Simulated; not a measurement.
The system is H2CClF, space group P2_1.

Symmetry: P2_1, No. 4, monoclinic system. Conventional cell: a = 5.021 Å, b = 4.148 Å, c = 6.768 Å, α = 90.00°, β = 108.21°, γ = 90.00°. Nearest to Cl lie 1 C at 1.79 Å. Nearest to F lie 1 C at 1.37 Å. Nearest to C lie 2 H at 1.08 to 1.10 Å and 1 F at 1.37 Å and 1 Cl at 1.79 Å. Nearest to H lie 1 C at 1.08 Å. H has 1 C at 1.10 Å nearest. Farther neighbours and most contacts between anions are not listed.

```xyz
10
Lattice="5.0206 0.0000 0.0000 0.0000 4.1477 0.0000 -2.1143 0.0000 6.4288" Properties=species:S:1:pos:R:3 pbc="T T T"
Cl    2.8273    2.0992    4.0752
Cl    0.0789    0.0253    2.3536
F     1.6165    1.8976    6.3388
F     1.2898    3.9714    0.0900
C     1.5512    2.6537    5.1971
C     1.3551    0.5798    1.2318
H     0.5948    2.5135    4.7252
H     2.3115    0.4397    1.7036
H     1.7574    3.6960    5.4645
H     1.1489    1.6222    0.9643
```

Level of theory: DFT, r2SCAN, plane-wave PAW, default files, scalar-relativistic, static field response by perturbation theory with local fields. Run with cutoff 500 eV, 5×6×4 k-mesh, fixed occupations, dielectric , k spacing 0.3 Å⁻¹, paw.

Q: Predict the ε∞ with local fields.

The monoclinic system has no axis of order above two, so three different principal values are allowed. The principal values of the ε∞ with local fields are 2.06, 2.09 and 2.40.

ε∞ with local fields:

```
 2.23  0.00 -0.17
 0.00  2.09  0.00
-0.17  0.00  2.24
```

The run (dielectric response, r2SCAN, H2CClF, 10 atoms, k-mesh 5×6×4, cutoff 500 eV) took 2.1 min on 4 threads of Arm Neoverse V1, shared host.

[Logs are printed without paths, hosts, clocks, repeated set-up lines and the standing remarks that a program may print on its own settings, such as how far it seeks lower states.]

[Hosts, paths, dates, database ids (printed as entryN), source tags and the programs' standing remarks are cut or masked in the printed files.]
